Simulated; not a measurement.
## C_In in In2O3 (R-3c), charge −1

One charge state (−1) of a substitutional impurity in In2O3 (R-3c), run in a cell of 80 host atoms with 1 In taken out and 1 C put in.

Program: an electronic-structure code. Level of theory: plane-wave PAW DFT, r2SCAN; relaxation and single points of a defect supercell at fixed charge in a uniform background. Results are calculated unless marked as measured.

**1. The structure**

The cell holds 80 atoms: 31 In, 1 C and 48 O. Cell: a = 11.607 Å, b = 11.607 Å, c = 11.607 Å, α = 56.7°, β = 56.7°, γ = 56.7°. It derives from In2O3 (space group R-3c). Nearest the centre at fractional (0.429, 0.429, 0.429): C2 at 0.00 Å, O50 at 2.13 Å, O28 at 2.13 Å, O19 at 2.13 Å, O27 at 2.26 Å, O16 at 2.26 Å, O45 at 2.26 Å, In1 at 3.12 Å. The cell carries charge −1.

The host's dielectric constants go in as inputs: (5.22, 5.22, 4.98) for the electrons alone, (12.14, 12.14, 15.15) with the ions, computed on the host (DFPT, PBEsol, on the r2SCAN cell), and a cell off the functional's own equilibrium shifts the ionic part.

The cell's shortest repeat is 11.0 Å.

**2. Relaxation, r2SCAN**

Each atom starts 0.05 Å or so off its site in a random direction: a symmetric start keeps its symmetry, and would miss off-centre moves and Jahn–Teller distortions. Forces are taken at one point at (¼, ¼, ¼). The cell holds 1 electron more than the neutral one, with a uniform background that keeps it neutral on the whole.

Input file qm1.relax/input.yaml:

```yaml
crystal:
  lattice:
    - [5.50869548, 3.18044685, 9.70899349]
    - [-5.50869548, 3.18044685, 9.70899349]
    - [0.0, -6.36089361, 9.70899352]
  atoms:
    - { symbol: In, position: [0.32146711, 0.32146711, 0.32146711] }
    - { symbol: C, position: [0.42853289, 0.42853289, 0.42853289] }
    - { symbol: In, position: [0.17853289, 0.17853289, 0.17853289] }
    - { symbol: In, position: [0.07146711, 0.07146711, 0.07146711] }
    - { symbol: O, position: [0.02329444, 0.375, 0.22670556] }
    - { symbol: O, position: [0.375, 0.22670556, 0.02329444] }
    - { symbol: O, position: [0.22670556, 0.02329444, 0.375] }
    - { symbol: O, position: [0.47670556, 0.125, 0.27329444] }
    - { symbol: O, position: [0.27329444, 0.47670556, 0.125] }
    - { symbol: O, position: [0.125, 0.27329444, 0.47670556] }
    - { symbol: In, position: [0.32146711, 0.32146711, 0.82146711] }
    - { symbol: In, position: [0.42853289, 0.42853289, 0.92853289] }
    - { symbol: In, position: [0.17853289, 0.17853289, 0.67853289] }
    - { symbol: In, position: [0.07146711, 0.07146711, 0.57146711] }
    - { symbol: O, position: [0.02329444, 0.375, 0.72670556] }
    - { symbol: O, position: [0.375, 0.22670556, 0.52329444] }
    - { symbol: O, position: [0.22670556, 0.02329444, 0.875] }
    - { symbol: O, position: [0.47670556, 0.125, 0.77329444] }
    - { symbol: O, position: [0.27329444, 0.47670556, 0.625] }
    - { symbol: O, position: [0.125, 0.27329444, 0.97670556] }
    - { symbol: In, position: [0.32146711, 0.82146711, 0.32146711] }
    - { symbol: In, position: [0.42853289, 0.92853289, 0.42853289] }
    - { symbol: In, position: [0.17853289, 0.67853289, 0.17853289] }
    - { symbol: In, position: [0.07146711, 0.57146711, 0.07146711] }
    - { symbol: O, position: [0.02329444, 0.875, 0.22670556] }
    - { symbol: O, position: [0.375, 0.72670556, 0.02329444] }
    - { symbol: O, position: [0.22670556, 0.52329444, 0.375] }
    - { symbol: O, position: [0.47670556, 0.625, 0.27329444] }
    - { symbol: O, position: [0.27329444, 0.97670556, 0.125] }
    - { symbol: O, position: [0.125, 0.77329444, 0.47670556] }
    - { symbol: In, position: [0.32146711, 0.82146711, 0.82146711] }
    - { symbol: In, position: [0.42853289, 0.92853289, 0.92853289] }
    - { symbol: In, position: [0.17853289, 0.67853289, 0.67853289] }
    - { symbol: In, position: [0.07146711, 0.57146711, 0.57146711] }
    - { symbol: O, position: [0.02329444, 0.875, 0.72670556] }
    - { symbol: O, position: [0.375, 0.72670556, 0.52329444] }
    - { symbol: O, position: [0.22670556, 0.52329444, 0.875] }
    - { symbol: O, position: [0.47670556, 0.625, 0.77329444] }
    - { symbol: O, position: [0.27329444, 0.97670556, 0.625] }
    - { symbol: O, position: [0.125, 0.77329444, 0.97670556] }
    - { symbol: In, position: [0.82146711, 0.32146711, 0.32146711] }
    - { symbol: In, position: [0.92853289, 0.42853289, 0.42853289] }
    - { symbol: In, position: [0.67853289, 0.17853289, 0.17853289] }
    - { symbol: In, position: [0.57146711, 0.07146711, 0.07146711] }
    - { symbol: O, position: [0.52329444, 0.375, 0.22670556] }
    - { symbol: O, position: [0.875, 0.22670556, 0.02329444] }
    - { symbol: O, position: [0.72670556, 0.02329444, 0.375] }
    - { symbol: O, position: [0.97670556, 0.125, 0.27329444] }
    - { symbol: O, position: [0.77329444, 0.47670556, 0.125] }
    - { symbol: O, position: [0.625, 0.27329444, 0.47670556] }
    - { symbol: In, position: [0.82146711, 0.32146711, 0.82146711] }
    - { symbol: In, position: [0.92853289, 0.42853289, 0.92853289] }
    - { symbol: In, position: [0.67853289, 0.17853289, 0.67853289] }
    - { symbol: In, position: [0.57146711, 0.07146711, 0.57146711] }
    - { symbol: O, position: [0.52329444, 0.375, 0.72670556] }
    - { symbol: O, position: [0.875, 0.22670556, 0.52329444] }
    - { symbol: O, position: [0.72670556, 0.02329444, 0.875] }
    - { symbol: O, position: [0.97670556, 0.125, 0.77329444] }
    - { symbol: O, position: [0.77329444, 0.47670556, 0.625] }
    - { symbol: O, position: [0.625, 0.27329444, 0.97670556] }
    - { symbol: In, position: [0.82146711, 0.82146711, 0.32146711] }
    - { symbol: In, position: [0.92853289, 0.92853289, 0.42853289] }
    - { symbol: In, position: [0.67853289, 0.67853289, 0.17853289] }
    - { symbol: In, position: [0.57146711, 0.57146711, 0.07146711] }
    - { symbol: O, position: [0.52329444, 0.875, 0.22670556] }
    - { symbol: O, position: [0.875, 0.72670556, 0.02329444] }
    - { symbol: O, position: [0.72670556, 0.52329444, 0.375] }
    - { symbol: O, position: [0.97670556, 0.625, 0.27329444] }
    - { symbol: O, position: [0.77329444, 0.97670556, 0.125] }
    - { symbol: O, position: [0.625, 0.77329444, 0.47670556] }
    - { symbol: In, position: [0.82146711, 0.82146711, 0.82146711] }
    - { symbol: In, position: [0.92853289, 0.92853289, 0.92853289] }
    - { symbol: In, position: [0.67853289, 0.67853289, 0.67853289] }
    - { symbol: In, position: [0.57146711, 0.57146711, 0.57146711] }
    - { symbol: O, position: [0.52329444, 0.875, 0.72670556] }
    - { symbol: O, position: [0.875, 0.72670556, 0.52329444] }
    - { symbol: O, position: [0.72670556, 0.52329444, 0.875] }
    - { symbol: O, position: [0.97670556, 0.625, 0.77329444] }
    - { symbol: O, position: [0.77329444, 0.97670556, 0.625] }
    - { symbol: O, position: [0.625, 0.77329444, 0.97670556] }
  host:
    repeats: [2, 2, 2]
    atoms:
      - { symbol: In, position: [0.64293421, 0.64293421, 0.64293421] }
      - { symbol: In, position: [0.85706579, 0.85706579, 0.85706579] }
      # ... 8 more atoms of the perfect host
total_charge: -1
basis:
  ecutwfc: 500
  xc_grid: 2
hamiltonian:
  xc: r2scan
  pseudopotentials: { kind: paw, paw: { folder: soft_1 } }
kpoints:
  mp_grid: { grid: [1, 1, 1], shift: [0.25, 0.25, 0.25] }
scf:
  occupations: { method: fixed }
  max_iter: 80
output:
  forces: true
  charged_corrections:
    epsilon: [5.22, 5.22, 4.98]
    static_epsilon: [12.14, 12.14, 15.15]
    defect_position: [0.428533, 0.428533, 0.428533]
relax:
  f_tol: 0.02
  max_steps: 80
  random_displacement: { amplitude: 0.05, seed: 66 }
checkpoint:
  write: "../qm1.relax.run"
  compress: false
  write_wavefunctions: true
  write_every: 100000
```

Run with:

```
$ dft run input.yaml --threads 4 --pin off --max-ram 15073MiB --backend cpu --events-out ev --progress --plain --runs-dir out
```

Numbers of over 12 decimals in the logs are rounded to 6 here.

Output:

```text
[... repeated set-up lines and file paths are left out, and long positions are rounded to six places ...]
Engine: dft, aarch64-unknown-linux-gnu
Pseudopotentials: kind: paw
Pseudopotential: In, paw, valence charge 13, recommended cutoff 500 eV (meta_gga), soft_1/In.paw
Pseudopotential: C, paw, valence charge 4, recommended cutoff 500 eV (meta_gga), soft_1/C.paw
Pseudopotential: O, paw, valence charge 6, recommended cutoff 500 eV (meta_gga), soft_1/O.paw
Functional definition: r2SCAN
  parameter k0 = 0.174
  parameter k1 = 0.065
  parameter a1 = 4.9479
  exchange = r2scan_x(k0 = k0, k1 = k1, a1 = a1)
  correlation = r2scan_c
Crystal: 80 atoms, lattice volume = 1020.616 Å³
Basis set: ecut = 500 eV, 25859 PW (Γ), exchange–correlation on 180×180×180 points (8 copies of the dense FFT grid, shifted against one another)
Bands: 428, of which v1, the nominal top of the filled ones, is band 348 counted from 1 (347 counted from 0)
Symmetry: 1 space group operations
k-points: 1
Non-local potential: In, projectors of the file, l = 0: 2, l = 1: 2, l = 2: 2, l = 3: 1
Non-local potential: C, projectors of the file, l = 0: 2, l = 1: 2, l = 2: 1
Non-local potential: O, projectors of the file, l = 0: 2, l = 1: 2, l = 2: 1
PAW form: soft (Blöchl's): semilocal exchange-correlation on the pseudo side does not see the compensation charge
PAW frozen core: In, regenerated for the run's functional (the file was generated under x = pbe(κ = 0.804, μ = 0.219515), c = pbe(β = 0.066725))
PAW frozen core: C, regenerated for the run's functional (the file was generated under x = pbe(κ = 0.804, μ = 0.219515), c = pbe(β = 0.066725))
PAW frozen core: O, regenerated for the run's functional (the file was generated under x = pbe(κ = 0.804, μ = 0.219515), c = pbe(β = 0.066725))
PAW one-centre angular grid: In, 590 points (default); XC on 160 Gauss nodes
PAW one-centre angular grid: C, 302 points (default); XC on 219 of its mesh's 2255 points in the sphere
PAW one-centre angular grid: O, 302 points (default); XC on 160 Gauss nodes
Initial density: superposition of atomic densities (chi_scale 0.1, normalization cell, long waves kept (reshape's long-wave potential 0.40 eV rms))
Initial wavefunctions: pseudopotential atomic-orbital guess
Functional: x = r2scan, c = r2scan; τ floored in thin density (d = 2e-4 eV/Å³)
SCF iter   1: F=—  HF=-201518.118250 eV  |F-HF|=—  |Δ(HF+E_count)|=         —  Δρ=7.51e-2  dr2=5.87e1  dr2_τ=4.11e0  ethr=3.10e-3  ⟨swp⟩=5.0  Hψ=1234  notcnv=0  defer=78
preconditioner: auto → Resta (q_TF=auto, 2.560 Å⁻¹)  ε∞=4.0  [insulator: Δε(μ)=1.058 eV  Ē_g=17.622 eV  n_scr=294 (ndim 8)  ℏωp=30.7 eV  f_vac=0.000  ε∞_Penn≈4.0]
SCF iter   2: F=—  HF=-201511.355113 eV  |F-HF|=—  |Δ(HF+E_count)|=    6.76e0  Δρ=3.89e-2  dr2=1.02e1  dr2_τ=7.60e-1  ethr=3.10e-3  ⟨swp⟩=4.0  Hψ=821  notcnv=0  defer=75
SCF iter   3: F=—  HF=-201511.028693 eV  |F-HF|=—  |Δ(HF+E_count)|=   3.26e-1  Δρ=1.79e-2  dr2=2.75e0  dr2_τ=2.70e-1  ethr=1.47e-3  ⟨swp⟩=2.0  Hψ=774  notcnv=0  defer=75
SCF iter   4: F=—  HF=-201510.937999 eV  |F-HF|=—  |Δ(HF+E_count)|=   9.07e-2  Δρ=9.44e-3  dr2=9.37e-1  dr2_τ=1.12e-1  ethr=3.95e-4  ⟨swp⟩=3.0  Hψ=782  notcnv=0  defer=78
SCF iter   5: F=—  HF=-201510.814591 eV  |F-HF|=—  |Δ(HF+E_count)|=   1.23e-1  Δρ=2.43e-3  dr2=4.48e-2  dr2_τ=4.62e-3  ethr=1.35e-4  ⟨swp⟩=3.0  Hψ=662  notcnv=0  defer=78
SCF iter   6: F=—  HF=-201510.831442 eV  |F-HF|=—  |Δ(HF+E_count)|=   1.69e-2  Δρ=8.86e-4  dr2=7.85e-3  dr2_τ=6.57e-4  ethr=6.44e-6  ⟨swp⟩=2.0  Hψ=661  notcnv=0  defer=78
SCF iter   7: F=—  HF=-201510.833274 eV  |F-HF|=—  |Δ(HF+E_count)|=   1.83e-3  Δρ=4.54e-4  dr2=2.10e-3  dr2_τ=2.21e-4  ethr=1.13e-6  ⟨swp⟩=2.0  Hψ=736  notcnv=0  defer=78
SCF iter   8: F=—  HF=-201510.833111 eV  |F-HF|=—  |Δ(HF+E_count)|=   1.63e-4  Δρ=1.41e-4  dr2=2.00e-4  dr2_τ=2.34e-5  ethr=3.01e-7  ⟨swp⟩=2.0  Hψ=661  notcnv=0  defer=78
SCF iter   9: F=—  HF=-201510.833109 eV  |F-HF|=—  |Δ(HF+E_count)|=   2.68e-6  Δρ=4.67e-5  dr2=2.07e-5  dr2_τ=2.26e-6  ethr=2.88e-8  ⟨swp⟩=2.0  Hψ=698  notcnv=0  defer=78
SCF iter  10: F=-201510.833115 eV  HF=-201510.833116 eV  |F-HF|=1.93e-6  |Δ(HF+E_count)|=   7.73e-6  Δρ=2.22e-5  dr2=4.54e-6  dr2_τ=4.51e-7  ethr=1.44e-9  ⟨swp⟩=4.0  Hψ=1130  notcnv=0
SCF 1 converged in 10 iterations: F = -201510.833115 eV  dr2 = 4.54e-6
  greatest PAW one-centre occupation: 0.990 electrons in one spin orbital (limit 2), on the In atom at site 71 (counted from 0), in its partial waves of l = 2
relax step   1: F+E_penalty+E_count = -201510.83311452 eV  Δ(F+E_penalty+E_count) = +0.000e0 eV  max|allowed force component| = 1.592e0 eV/Å  Δτ_max = 0.0000 Å  (10 SCF iters, dr2 threshold 1.00e-5 eV, accepted)
[... the SCF cycles and remarks between the steps are left out from here to the last step ...]
relax step   2: F+E_penalty+E_count = -201512.20450299 eV  Δ(F+E_penalty+E_count) = -1.371e0 eV  max|allowed force component| = 1.111e0 eV/Å  Δτ_max = 0.1459 Å  (7 SCF iters, dr2 threshold 1.00e-4 eV, accepted)
relax step   3: F+E_penalty+E_count = -201512.96847884 eV  Δ(F+E_penalty+E_count) = -7.640e-1 eV  max|allowed force component| = 1.185e0 eV/Å  Δτ_max = 0.1930 Å  (7 SCF iters, dr2 threshold 7.71e-5 eV, accepted)
relax step   4: F+E_penalty+E_count = -201513.78742621 eV  Δ(F+E_penalty+E_count) = -8.189e-1 eV  max|allowed force component| = 2.560e0 eV/Å  Δτ_max = 0.1954 Å  (7 SCF iters, dr2 threshold 1.00e-4 eV, accepted)
relax step   5: F+E_penalty+E_count = -201515.18530022 eV  Δ(F+E_penalty+E_count) = -1.398e0 eV  max|allowed force component| = 3.223e0 eV/Å  Δτ_max = 0.1906 Å  (8 SCF iters, dr2 threshold 1.00e-4 eV, accepted)
relax step   6: F+E_penalty+E_count = -201516.97515608 eV  Δ(F+E_penalty+E_count) = -1.790e0 eV  max|allowed force component| = 8.622e0 eV/Å  Δτ_max = 0.1948 Å  (7 SCF iters, dr2 threshold 1.00e-4 eV, accepted)
relax step   7: F+E_penalty+E_count = -201518.19367037 eV  Δ(F+E_penalty+E_count) = -1.219e0 eV  max|allowed force component| = 4.432e0 eV/Å  Δτ_max = 0.1949 Å  (6 SCF iters, dr2 threshold 1.00e-4 eV, accepted)
relax step   8: F+E_penalty+E_count = -201518.46014341 eV  Δ(F+E_penalty+E_count) = -2.665e-1 eV  max|allowed force component| = 2.212e0 eV/Å  Δτ_max = 0.0813 Å  (6 SCF iters, dr2 threshold 1.00e-4 eV, accepted)
relax step   9: F+E_penalty+E_count = -201518.74410166 eV  Δ(F+E_penalty+E_count) = -2.840e-1 eV  max|allowed force component| = 3.130e-1 eV/Å  Δτ_max = 0.1040 Å  (6 SCF iters, dr2 threshold 1.00e-4 eV, accepted)
relax step  10: F+E_penalty+E_count = -201518.74964456 eV  Δ(F+E_penalty+E_count) = -5.543e-3 eV  max|allowed force component| = 4.460e-1 eV/Å  Δτ_max = 0.0937 Å  (7 SCF iters, dr2 threshold 6.12e-6 eV, accepted)
relax step  11: F+E_penalty+E_count = -201518.78188588 eV  Δ(F+E_penalty+E_count) = -3.224e-2 eV  max|allowed force component| = 1.121e-1 eV/Å  Δτ_max = 0.0422 Å  (6 SCF iters, dr2 threshold 1.24e-5 eV, accepted)
relax step  12: F+E_penalty+E_count = -201518.78437853 eV  Δ(F+E_penalty+E_count) = -2.493e-3 eV  max|allowed force component| = 2.098e-2 eV/Å  Δτ_max = 0.0219 Å  (6 SCF iters, dr2 threshold 7.93e-7 eV, accepted)
SCF iter   1: F=—  HF=-201518.782475 eV  |F-HF|=—  |Δ(HF+E_count)|=         —  Δρ=2.18e-4  dr2=2.63e-4  dr2_τ=2.12e-3  ethr=4.90e-7  ⟨swp⟩=5.0  Hψ=959  notcnv=0  defer=78
SCF iter   2: F=—  HF=-201518.782928 eV  |F-HF|=—  |Δ(HF+E_count)|=   4.53e-4  Δρ=9.30e-5  dr2=3.63e-5  dr2_τ=4.17e-6  ethr=3.78e-8  ⟨swp⟩=2.0  Hψ=812  notcnv=0  defer=74
SCF iter   3: F=—  HF=-201518.784466 eV  |F-HF|=—  |Δ(HF+E_count)|=   1.54e-3  Δρ=3.00e-5  dr2=5.35e-6  dr2_τ=6.24e-7  ethr=5.22e-9  ⟨swp⟩=2.0  Hψ=703  notcnv=0  defer=73
SCF iter   4: F=—  HF=-201518.784470 eV  |F-HF|=—  |Δ(HF+E_count)|=   3.86e-6  Δρ=1.72e-5  dr2=2.53e-6  dr2_τ=3.01e-7  ethr=7.68e-10  ⟨swp⟩=2.0  Hψ=703  notcnv=0  defer=73
SCF iter   5: F=—  HF=-201518.784469 eV  |F-HF|=—  |Δ(HF+E_count)|=   3.38e-7  Δρ=3.32e-6  dr2=1.50e-7  dr2_τ=9.24e-9  ethr=3.63e-10  ⟨swp⟩=2.0  Hψ=703  notcnv=0  defer=73
SCF iter   6: F=-201518.784469 eV  HF=-201518.784469 eV  |F-HF|=1.46e-9  |Δ(HF+E_count)|=   1.28e-8  Δρ=1.47e-6  dr2=1.71e-8  dr2_τ=1.96e-9  ethr=1.44e-11  ⟨swp⟩=4.0  Hψ=1428  notcnv=0
SCF 13 converged in 6 iterations: F = -201518.784469 eV  dr2 = 1.71e-8
relax step  13: F+E_penalty+E_count = -201518.78446932 eV  Δ(F+E_penalty+E_count) = -9.080e-5 eV  max|allowed force component| = 3.981e-3 eV/Å  Δτ_max = 0.0030 Å  (6 SCF iters, accepted)
NSCF: frozen V_eff on 1 k-points
the band table was solved once a step of the walk had ended and its energy, with any forces and stress, was formed, with the checks that follow a solve (1676 applications of the Hamiltonian). They found nothing against the state; [...]
iter 1 solved again at ethr=2.48e-12 eV; its pass at ethr=3.10e-3 eV (dr2=1.73e-8 eV) is discarded
SCF iter   1: F=—  HF=-201518.784469 eV  |F-HF|=—  |Δ(HF+E_count)|=         —  Δρ=1.47e-6  dr2=1.71e-8  dr2_τ=1.96e-9  ethr=2.48e-12  ⟨swp⟩=2.0  Hψ=1522  notcnv=0
SCF iter   2: F=-201518.784469 eV  HF=-201518.784469 eV  |F-HF|=2.10e-9  |Δ(HF+E_count)|=   3.09e-9  Δρ=6.53e-7  dr2=3.69e-9  dr2_τ=4.34e-10  ethr=2.46e-12  ⟨swp⟩=3.0  Hψ=1128  notcnv=0
SCF 14 converged in 2 iterations: F = -201518.784469 eV  dr2 = 3.69e-9
NSCF: frozen V_eff on 1 k-points
the band table was solved once a step of the walk had ended and its energy, with any forces and stress, was formed, with the checks that follow a solve (1183 applications of the Hamiltonian). They found nothing against the state; [...]
SCF converged after 2 iterations
Free energy (F): -201518.784469 eV
Harris-Foulkes:  -201518.784469 eV  (|F-HF|=2.10e-9)
Internal energy: -201518.784469 eV  (E = F + TS)
E sigma→0 (E₀):  -201518.784469 eV
Fermi energy:    10.355741 eV
--- Per-component energies (eV) ---
  E_band       = -382.506261
  E_kinetic    = 15083.677327
  E_local      = -45007.223067  (includes V_loc(G=0)·N_el)
  E_nonlocal   = 12751.231066
  E_hartree    = 17698.409278
  E_xc         = -7494.376342
  E_vxc        = -7842.360233  (∫ρ·V_xc dr)
  E_paw        = -139464.146474  (= ΣΔE_a)
  E_vpaw       = -11270.969659  (= ΣTr[D̂ρ^β])
  E_aug_tail   = 0.009879  (compensation charges beyond the density's cutoff)
  E_vtau       = 506.310266  (kinetic-family band-sum trace: ∫τ·v_τ [+ j·A + Jᵃ·Aᵃ] dr)
  E_ewald      = -55114.740225
  E_core_change = 28.374089  (= ΣΔE_core)
  E_smearing   = -0.000000  (= −TS)
  E_closure    = -0.000000  (closes the sum)
  E_deformation_potential = -17.394234  (in the stress; not in F)
  Σ components = -201518.784469   (vs F -201518.784469, Δ=0.00e0)
--- Forces (eV/Å), atoms counted from 1 ---
  atom   1  In    -0.00002831    -0.00013359     0.00011336
  atom   2  C     -0.00056406    -0.00082110    -0.00397559
  [... 13 atoms left out ...]
  atom  16  O      0.00075225    -0.00082150    -0.00023300
  [... 2 atoms left out ...]
  atom  19  O      0.00093356     0.00219831     0.00046193
  [... 7 atoms left out ...]
  atom  27  O     -0.00103120    -0.00029438    -0.00018487
  atom  28  O      0.00095212    -0.00186213     0.00064112
  [... 5 atoms left out ...]
  atom  34  In     0.00015338    -0.00011606    -0.00092189
  [... 10 atoms left out ...]
  atom  45  O      0.00024799     0.00113259    -0.00034947
  [... 4 atoms left out ...]
  atom  50  O     -0.00162355     0.00043598     0.00049285
  [... 13 atoms left out ...]
  atom  64  In    -0.00011339     0.00035074    -0.00103667
  [... 16 atoms left out ...]
  max |Σ_I F_I| component: 2.33e-4 eV/Å
--- Charged-cell corrections in eV (Makov–Payne, q = -1.000 e, ε = [12.140, 12.140, 15.150]) ---
  F (periodic)     = -201518.784469  (uncorrected; the corrections below are reported, never added to it)
  E_corr1          = +0.158000  (monopole, q²α_M/2ε̄L, of the cell on which ε is isotropic)
  F Makov-Payne    = -201518.626470  (F + E_corr1; no measured alignment; for a localised charge, not one spread in a band: unchecked)
  no potential alignment in this run, which stands beside a crystal: run the host's input off dft write-host-input, and read the two finished runs by dft place-levels (neither reads a slab, a wire or a sheet, whose cell leaves a vacuum)
--- Band table (eV) ---
  k-point 0: bands = ["-14.6430", "-11.5592", "-11.5590", "-10.1971", [... 420 left out ...] "19.4678", "19.5394", "19.6200", "19.6820"]
--- Relaxed structure (13 steps of the walk, 13 accepted, 0 SCFs on fresh bases) ---
  F+E_penalty+E_count = -201518.78446932 eV   max|allowed force component| = 3.981e-3 eV/Å
  atoms:
    - { symbol: In, position: [0.326977, 0.327530, 0.327762] }
    - { symbol: C, position: [0.458444, 0.458987, 0.459219] }
    [... 13 atoms left out ...]
    - { symbol: O, position: [0.370612, 0.208811, 0.528587] }
    [... 2 atoms left out ...]
    - { symbol: O, position: [0.338757, 0.464315, 0.575115] }
    [... 7 atoms left out ...]
    - { symbol: O, position: [0.208259, 0.528353, 0.371399] }
    - { symbol: O, position: [0.463770, 0.574882, 0.339532] }
    [... 5 atoms left out ...]
    - { symbol: In, position: [0.074928, 0.572923, 0.561032] }
    [... 10 atoms left out ...]
    - { symbol: O, position: [0.527801, 0.371163, 0.209053] }
    [... 4 atoms left out ...]
    - { symbol: O, position: [0.574336, 0.339302, 0.464550] }
    [... 13 atoms left out ...]
    - { symbol: In, position: [0.572369, 0.560796, 0.075721] }
    [... 16 atoms left out ...]
```

Elapsed: 9.6 min, on 4 threads of Arm Neoverse V1, shared host; peak memory 3.7 GiB.

(Part 1 of 2 ends here.)

[Logs are printed without paths, hosts, clocks, repeated set-up lines and the standing remarks that a program may print on its own settings, such as how far it seeks lower states.]

[Hosts, paths, dates, database ids (printed as entryN), source tags and the programs' standing remarks are cut or masked in the printed files.]

[A defect's name tells the site on which it was built; relaxed atoms can leave that site.]

[For some hosts the program warned that the k-mesh of the response run may be too coarse for force constants and the static dielectric constant; such warnings are not shown here.]
